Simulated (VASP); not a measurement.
# Cold field emission from Ni(100): image-force barrier and current density at 3.3 V/nm

I want the current density that a clean Ni(100) face emits cold at 3.3 V/nm. The question arises for a nickel cathode, where the current is wanted, and for a nickel electrode in a high-voltage gap, where it is not. My work function comes from a density-functional calculation and will sit in an exponent, so I also need to know what an error in it does to the current.

## The barrier

I measure energy from the Fermi level and $z$ outward from the image plane. An electron at the Fermi level sees

$$U(z)=\phi-eFz-\frac{e^2}{16\pi\varepsilon_0 z}.$$

The last term is the attraction to the electron's own image charge. I keep its classical form all the way in, because most of the barrier lies several ångströms out. The barrier is many decay lengths thick, so I use WKB with a transmission $e^{-G}$ and

$$G=\frac{2}{\hbar}\int_{z_1}^{z_2}\sqrt{2m_0U(z)}\,dz .$$

Without the image term the barrier is a triangle ending at $\phi/eF$, and

$$G_{tri}=\frac{4\sqrt{2m_0}\,\phi^{3/2}}{3\hbar eF}.$$

The image term lowers the top by $\sqrt{e^3F/4\pi\varepsilon_0}$. The barrier vanishes when this equals $\phi$, at $F_\phi=4\pi\varepsilon_0\phi^2/e^3$. With $f=F/F_\phi$ and $x=eFz/\phi$, the barrier becomes $\phi\,(1-x-f/4x)$, so $f$ alone fixes its shape and $G=v(f)\,G_{tri}$. The function $v$ is an elliptic integral. I replace it by

$$v\approx1-f+\tfrac16 f\ln f,$$

which is right at both ends, $v(0)=1$ and $v(1)=0$.

## The supply of electrons

An electron whose energy of motion along $z$ lies $\epsilon$ below the Fermi level meets a barrier higher by $\epsilon$. To first order its exponent grows by $\epsilon/d$, where

$$\frac1d=\frac{\partial G}{\partial\phi}=\frac{3\,t\,G_{tri}}{2\phi},\qquad t=v-\tfrac43 f\frac{dv}{df}\approx1+\tfrac19f-\tfrac1{18}f\ln f .$$

I treat the metal as free electrons at zero temperature. The current arriving per unit of this energy is then $(4\pi em_0/h^3)\,\epsilon$, and integrating it with the weight $e^{-\epsilon/d}$ gives a factor $d^2$:

$$J=\frac{4\pi em_0}{h^3}\,d^2e^{-G}=\frac{e^3F^2}{8\pi h\phi t^2}\,e^{-G}.$$

| quantity | symbol | value | unit | origin |
| --- | --- | --- | --- | --- |
| work function of clean Ni(100), ideal cut | $\phi$ | 4.879 | eV | computed [1] |
| measured work function of the face | $\phi_{exp}$ | 5.2 | eV | measured [2] |
| field at the surface | $F$ | 3.3 | V/nm | chosen condition |

[1] Computed: VASP 6.6.1, plane waves and PAW, Kohn-Sham DFT, PBE.

[2] Measured: "Adsorption of Carbon Dioxide on Mono-Layer Thick Oxidized Samarium Films on Ni(100)" (2021, PubMed Central 8401028); UPS, spectrum width with He I; sputtered and annealed single crystal in ultra high vacuum.

Constants: $e^2/4\pi\varepsilon_0$ = 14.4 eV Å; $\hbar^2/2m_0$ = 3.81 eV Å²; $e$ = 1.6022×10⁻¹⁹ C; $h$ = 6.6261×10⁻³⁴ J s.

## Numbers with the computed work function

The field at which the barrier vanishes, with 1 V/Å = 10 V/nm, and the scaled field are

$$F_\phi=\frac{4.879^2}{14.4}\times10=16.53\ \text{V/nm},\qquad f=\frac{3.3}{16.53}=0.1996 .$$

The top of the barrier is lowered by $\phi\sqrt f$, a little under half its height. The turning points are the roots of $eFz^2-\phi z+e^2/16\pi\varepsilon_0=0$:

$$z_{1,2}=\frac{\phi}{2eF}\left(1\mp\sqrt{1-f}\right)=\frac{4.879}{2\times0.33}\left(1\mp\sqrt{1-0.1996}\right)\ \text{Å},$$

so $z_1=0.779$ Å and $z_2=14.0$ Å. Their sum, about 15 Å, is the width of the triangle; their difference, smaller by the factor $\sqrt{1-f}$ and so about 13 Å, is the width that remains. The image force therefore narrows the barrier by only about a tenth, and acts chiefly by lowering it.

For the exponent, with $F=0.33$ V/Å and $\ln f=-1.611$:

$$G_{tri}=\frac43\,\frac{4.879^{3/2}}{\sqrt{3.81}\times0.33}=22.31$$

$$v=1-0.1996+\frac{0.1996}{6}(-1.611)=0.7468$$

$$G=0.7468\times22.31=16.66$$

The image force removes 5.65 from the exponent, which raises the transmission at the Fermi level nearly three-hundredfold.

The prefactor function is

$$t=1+\frac{0.1996}{9}-\frac{0.1996}{18}(-1.611)=1.040 .$$

With $\phi$ in eV one factor $e$ cancels, and with $F$ in V/cm the current density comes out in A/cm²:

$$J=\frac{(1.6022\times10^{-19})^2\,(3.3\times10^{7})^2}{8\pi\,(6.6261\times10^{-34})\times4.879\times1.040^2}\,e^{-16.66}=18.5\ \text{A/cm}^2 .$$

## The same field with the measured work function

$$f_{exp}=\frac{3.3\times14.4}{10\times5.2^2}=0.1757$$

$$G_{exp}=\left(1-0.1757+\frac{0.1757}{6}\ln0.1757\right)\frac43\,\frac{5.2^{3/2}}{\sqrt{3.81}\times0.33}=18.98$$

$$R=e^{16.66-18.98}=0.0983$$

The exponential falls tenfold. The prefactor takes off a few per cent more, which leaves slightly less than 2 A/cm².

The slope $1/d$ explains the size of this. It is about 7 per eV, so each 0.1 eV in $\phi$ costs a factor of two. It contains $G_{tri}$ and $t$, not $G$: the image force cuts the exponent by a quarter but gives no relief from errors in the work function. The same slope gives $d\approx0.14$ eV, several times the thermal energy at room temperature, so the zero-temperature supply is good to some per cent.

| quantity | by hand | reference | unit | hand value less reference |
| --- | --- | --- | --- | --- |
| exponent with the image force | 16.66 | 16.61 (a) | – | +0.050 (+0.3 %) |
| triangular barrier, for contrast | 22.31 | 16.61 (a) | – | +5.70 (+34 %) |
| work function | 4.879 | 5.2 (b) | eV | −0.32 |

(a) Numerical quadrature of 2∫κ dz between the turning points, same inputs.

(b) Measured, as in [2].

## What the comparison says about nickel

The quadrature uses the same barrier and the same inputs, so the small excess in my exponent comes from the short formula for $v$. It costs about 5 % in current. This agreement tests the formula and says nothing about nickel.

Nickel enters only through $\phi$, and there the computed value is 0.32 eV below the measured one. PBE commonly puts the work functions of transition metals low by 0.1 to 0.3 eV, so I take the functional as the main cause; that is an argument from its usual behaviour, not a demonstration. The calculation used an ideal cut, with forces up to 0.35 eV/Å left on the atoms. Such forces suggest shifts of some hundredths of an ångström, which I would expect to move $\phi$ by only hundredths of an eV. Reading the width of a photoemission spectrum may add up to about 0.1 eV of doubt. For this face I would therefore use the measured work function and the lower current.

That current is still a model value. At $z_1$ the classical image form has already failed: the true potential levels off instead of diverging, so the real barrier is somewhat thicker there and the current smaller, by tens of per cent at a guess. The free-electron supply is also doubtful for nickel, whose d states are plentiful at the Fermi level but emit weakly, while a surface state could add current.

On a real tip the local field depends on the shape, and an error of 10 % in it changes the current about as much as the whole discrepancy in $\phi$. The faces of lowest work function dominate there, and with a work function near 5 eV the (100) face is unlikely to be one of them.

Measured cost: 16 min on 2 MPI ranks of AMD EPYC 7R43 (Zen 3), shared host (VASP, SCF, bands and DOS, PBE, spin-polarised, Ni, 7 atoms, k-mesh 20×20×1, cutoff 300 eV).
